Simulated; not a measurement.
**GdTiGe: which magnetic order is lowest**

Wanted: the moments of GdTiGe and the energy of each order that was tried.

Method: PBEsol with U = 3.6 eV on Gd f; plane-wave spin-polarised DFT, collinear, default PAW files, self-consistent single point.

This is a report of a sequence of runs, with most program output left out.

## (1) Starting point

Symmetry: I4/mmm, No. 139, tetragonal system. Conventional cell: a = 4.065 Å, b = 4.065 Å, c = 15.454 Å, α = 90.00°, β = 90.00°, γ = 90.00°. Nearest to Gd lie 5 Ge at 2.97 to 3.06 Å. Nearest to Ti lie 4 Ge at 2.82 Å and 4 Ti at 2.87 Å. Ge has 4 Ti at 2.82 Å and 5 Gd at 2.97 to 3.06 Å nearest. Farther neighbours are not listed.

## (2) Order 1, typed as ferro ++

A self-consistent run from these starting moments shows which magnetic state they lead to.

All moments start parallel, the simplest order.

File input.yaml:

```yaml
crystal:
  lattice:
    - [-2.0325, 2.0325, 7.727]
    - [2.0325, -2.0325, 7.727]
    - [2.0325, 2.0325, -7.727]
  atoms:
    - { symbol: Gd, position: [0.3251, 0.3251, 0.0], spin: 7.0 }
    - { symbol: Gd, position: [0.6749, 0.6749, 0.0], spin: 7.0 }
    - { symbol: Ti, position: [0.5, 0.0, 0.5] }
    - { symbol: Ti, position: [0.0, 0.5, 0.5] }
    - { symbol: Ge, position: [0.1268, 0.1268, 0.0] }
    - { symbol: Ge, position: [0.8732, 0.8732, 0.0] }
magnetization:
  spin_polarized: true
kpoints:
  mp_grid: { grid: [16, 16, 16] }
hamiltonian:
  xc: pbesol
  hubbard:
    sites: [{ species: Gd, l: f, u_eff: 3.6 }]
    projectors: ortho-atomic
scf:
  occupations: { method: fermi_dirac, width: 0.1 }
  lower_state_search: "off"
checkpoint:
  write: ground.run
  compress: false
  write_wavefunctions: false
  write_every: 100000
```

On the command line:

```bash
> dft run input.yaml --threads 4 --pin off --max-ram 8192MiB --backend cpu --events-out ev --progress --plain --runs-dir out
```

It took 3.8 min on 4 threads of Arm Neoverse V1, shared host; peak memory 4.2 GiB; 15 min of CPU time.

Site moment by atom:

```tsv
atom	site moment (μB)
Gd1	7.24
Gd2	7.24
Ti3	0.69
Ti4	0.69
Ge5	-0.04
Ge6	-0.04
```

The run ends ferromagnetic, with moments up to 7.24 μB.

## (3) Order 2, typed as antiferro +−

Opposed moments come next; the k mesh has the same density, so that energies compare.

Edit input.yaml of step 2 so:

```diff
@@ -7,3 +7,3 @@
     - { symbol: Gd, position: [0.3251, 0.3251, 0.0], spin: 7.0 }
-    - { symbol: Gd, position: [0.6749, 0.6749, 0.0], spin: 7.0 }
+    - { symbol: Gd, position: [0.6749, 0.6749, 0.0], spin: -7.0 }
     - { symbol: Ti, position: [0.5, 0.0, 0.5] }
@@ -29 +29,6 @@
   write_every: 100000
+output:
+  write_density: true
+  write_potential: true
+  elf: true
+  volumetric_format: npy
```

Wall time 6.4 min (4 threads); peak memory 4.5 GiB.

The run was cut off at the time limit after its SCF loop had closed; no result of it is taken.

## (4) Start 3: antiferro q=(0,0,1/2) +−+−

Wavevectors q are in fractions of the reciprocal vectors of the first cell as typed.

The cell is doubled to 12 atoms to hold this order.

input.yaml, the sections that differ from step 3:

```yaml
crystal:
  lattice:
    - [-2.0325, 2.0325, 7.727]
    - [2.0325, -2.0325, 7.727]
    - [4.065, 4.065, -15.454]
  atoms:
    - { symbol: Gd, position: [0.3251, 0.3251, 0.0], spin: 7.0 }
    - { symbol: Gd, position: [0.3251, 0.3251, 0.5], spin: -7.0 }
    - { symbol: Gd, position: [0.6749, 0.6749, 0.0], spin: 7.0 }
    - { symbol: Gd, position: [0.6749, 0.6749, 0.5], spin: -7.0 }
    - { symbol: Ti, position: [0.5, 0.0, 0.25] }
    - { symbol: Ti, position: [0.5, 0.0, 0.75] }
    - { symbol: Ti, position: [0.0, 0.5, 0.25] }
    - { symbol: Ti, position: [0.0, 0.5, 0.75] }
    - { symbol: Ge, position: [0.1268, 0.1268, 0.0] }
    - { symbol: Ge, position: [0.1268, 0.1268, 0.5] }
    - { symbol: Ge, position: [0.8732, 0.8732, 0.0] }
    - { symbol: Ge, position: [0.8732, 0.8732, 0.5] }
kpoints:
  mp_grid: { grid: [16, 16, 8] }
# magnetization, hamiltonian, scf, checkpoint: as in step 3
# output: removed
```

Wall time 25 s (4 threads); peak memory 4 GiB.

The run ended with an error.

The program's message: “Error: memory limit exceeded: the `cold-start seed` phase needs 10.23 GiB against the run's memory maximum of 8.00 GiB; largest carriers: wavefunctions 6.09 GiB, hubbard atomic tables 3.57 GiB, unmode …”

The program's reason: memory limit exceeded: the `cold-start seed` phase needs 10.23 GiB against the run's memory maximum of 8.00 GiB.

## (5) Start 4: antiferro q=(0,1/2,0) +−−+

This order needs a doubled cell of 12 atoms.

input.yaml, the sections that differ from step 4:

```yaml
crystal:
  lattice:
    - [-2.0325, 2.0325, 7.727]
    - [4.065, -4.065, 15.454]
    - [2.0325, 2.0325, -7.727]
  atoms:
    - { symbol: Gd, position: [0.3251, 0.16255, 0.0], spin: 7.0 }
    - { symbol: Gd, position: [0.3251, 0.66255, 0.0], spin: -7.0 }
    - { symbol: Gd, position: [0.6749, 0.33745, 0.0], spin: -7.0 }
    - { symbol: Gd, position: [0.6749, 0.83745, 0.0], spin: 7.0 }
    - { symbol: Ti, position: [0.5, 0.0, 0.5] }
    - { symbol: Ti, position: [0.5, 0.5, 0.5] }
    - { symbol: Ti, position: [0.0, 0.25, 0.5] }
    - { symbol: Ti, position: [0.0, 0.75, 0.5] }
    - { symbol: Ge, position: [0.1268, 0.0634, 0.0] }
    - { symbol: Ge, position: [0.1268, 0.5634, 0.0] }
    - { symbol: Ge, position: [0.8732, 0.4366, 0.0] }
    - { symbol: Ge, position: [0.8732, 0.9366, 0.0] }
kpoints:
  mp_grid: { grid: [16, 8, 16] }
# magnetization, hamiltonian, scf, checkpoint: as in step 4
```

Elapsed: 50 s, on 4 threads; peak memory 6.4 GiB.

The run ended with an error.

The program's message: “Error: memory limit exceeded: the `cold-start seed` phase needs 16.71 GiB against the run's memory maximum of 8.00 GiB; largest carriers: wavefunctions 10.14 GiB, hubbard atomic tables 5.93 GiB, unmod …”

The program's reason: memory limit exceeded: the `cold-start seed` phase needs 16.71 GiB against the run's memory maximum of 8.00 GiB.

## (6) Order 5, typed as antiferro q=(0,0,1/2) +−−+

The cell is doubled to 12 atoms to hold this order.

input.yaml, the sections that differ from step 5:

```yaml
crystal:
  lattice:
    - [-2.0325, 2.0325, 7.727]
    - [2.0325, -2.0325, 7.727]
    - [4.065, 4.065, -15.454]
  atoms:
    - { symbol: Gd, position: [0.3251, 0.3251, 0.0], spin: 7.0 }
    - { symbol: Gd, position: [0.3251, 0.3251, 0.5], spin: -7.0 }
    - { symbol: Gd, position: [0.6749, 0.6749, 0.0], spin: -7.0 }
    - { symbol: Gd, position: [0.6749, 0.6749, 0.5], spin: 7.0 }
    - { symbol: Ti, position: [0.5, 0.0, 0.25] }
    - { symbol: Ti, position: [0.5, 0.0, 0.75] }
    - { symbol: Ti, position: [0.0, 0.5, 0.25] }
    - { symbol: Ti, position: [0.0, 0.5, 0.75] }
    - { symbol: Ge, position: [0.1268, 0.1268, 0.0] }
    - { symbol: Ge, position: [0.1268, 0.1268, 0.5] }
    - { symbol: Ge, position: [0.8732, 0.8732, 0.0] }
    - { symbol: Ge, position: [0.8732, 0.8732, 0.5] }
kpoints:
  mp_grid: { grid: [16, 16, 8] }
# magnetization, hamiltonian, scf, checkpoint: as in step 5
```

The job ended after 25 s (4 threads; peak memory 4 GiB).

The run ended with an error.

The program's message: “Error: memory limit exceeded: the `cold-start seed` phase needs 10.23 GiB against the run's memory maximum of 8.00 GiB; largest carriers: wavefunctions 6.09 GiB, hubbard atomic tables 3.57 GiB, unmode …”

The program's reason: memory limit exceeded: the `cold-start seed` phase needs 10.23 GiB against the run's memory maximum of 8.00 GiB.

## (7) Run 6 (antiferro q=(1/2,1/2,1/2) +−−+)

The density is converged from the given moments; the state reached depends on that start.

This order needs a doubled cell of 12 atoms.

input.yaml, the sections that differ from step 6:

```yaml
crystal:
  lattice:
    - [-4.065, 4.065, 15.454]
    - [0.0, 0.0, 15.454]
    - [0.0, 4.065, 0.0]
  atoms:
    - { symbol: Gd, position: [0.0, 0.3251, 0.0], spin: 7.0 }
    - { symbol: Gd, position: [0.5, 0.3251, 0.0], spin: -7.0 }
    - { symbol: Gd, position: [0.0, 0.6749, 0.0], spin: -7.0 }
    - { symbol: Gd, position: [0.5, 0.6749, 0.0], spin: 7.0 }
    - { symbol: Ti, position: [0.0, 0.0, 0.5] }
    - { symbol: Ti, position: [0.5, 0.0, 0.5] }
    - { symbol: Ti, position: [0.5, 0.5, 0.5] }
    - { symbol: Ti, position: [0.0, 0.5, 0.5] }
    - { symbol: Ge, position: [0.0, 0.1268, 0.0] }
    - { symbol: Ge, position: [0.5, 0.1268, 0.0] }
    - { symbol: Ge, position: [0.0, 0.8732, 0.0] }
    - { symbol: Ge, position: [0.5, 0.8732, 0.0] }
kpoints:
  mp_grid: { grid: [8, 16, 16] }
# magnetization, hamiltonian, scf, checkpoint: as in step 6
```

The job ended after 4.9 min (4 threads; peak memory 7.3 GiB; 19 min of CPU time).

The run ends antiferromagnetic, with moments up to 7.19 μB, 13.5 meV an atom above the first run in free energy.

## (8) The states side by side

Lowest of the starts tried; no proof of the ground state. Ranking, by row:

```tsv
typed order	final state	order kept	energy over the lowest (meV an atom)	energy (meV a magnetic atom)	largest moment (μB)	net moment (μB a cell)	atoms
ferro ++	ferromagnetic	yes	0	0	7.239	17.17	6
antiferro q=(1/2,1/2,1/2) +--+	antiferromagnetic	yes	13.48	40.43	7.192	0	12
```

## (9) Outcome

```json
{"lowest state found": "ferromagnetic (typed ferro ++)", "largest site moment in that state": "7.24 μB", "net moment a cell in that state": "17.2 μB", "next state": "antiferromagnetic, 40.4 meV a magnetic atom higher"}
```

In words: Of the runs that finished, the ferromagnetic state from the start «ferro ++» lies lowest, with moments up to 7.24 μB, 40 meV a magnetic atom below the next, an antiferromagnetic state. The moments on Gd change by no more than 1 % between the orders, so they keep their size. Not in the ranking, since the run did not finish: «antiferro +−», «antiferro q=(0,0,1/2) +−+−», «antiferro q=(0,1/2,0) +−−+» and «antiferro q=(0,0,1/2) +−−+». These are free energies at a smearing of 0.1 eV.

What this leaves open: Only free energies at a smearing of 0.1 eV are compared; with states at the Fermi level the differences shift at zero width. Only the starts of this study were tried; further patterns, canted and longer-period orders are not in the ranking. The cell is a database entry; whether it is the phase that this substance takes at low temperature was not checked, so the results belong to this structure alone. The program's own search for lower states was off in the run that this rests on. The 4f shell is half filled, so it carries no orbital moment to first order.

[Logs and program files are shortened in this print: banners, set-up blocks, solver, clock and traceback lines can be left out without a mark of their own.]

[Logs are printed without paths, hosts, clocks, repeated set-up lines and the standing remarks that a program may print on its own settings, such as how far it seeks lower states.]

[Hosts, paths, dates, database ids (printed as entryN), source tags and the programs' standing remarks are cut or masked in the printed files.]

[Where a cell is said to come from a database of computed structures, the database is the Materials Project.]
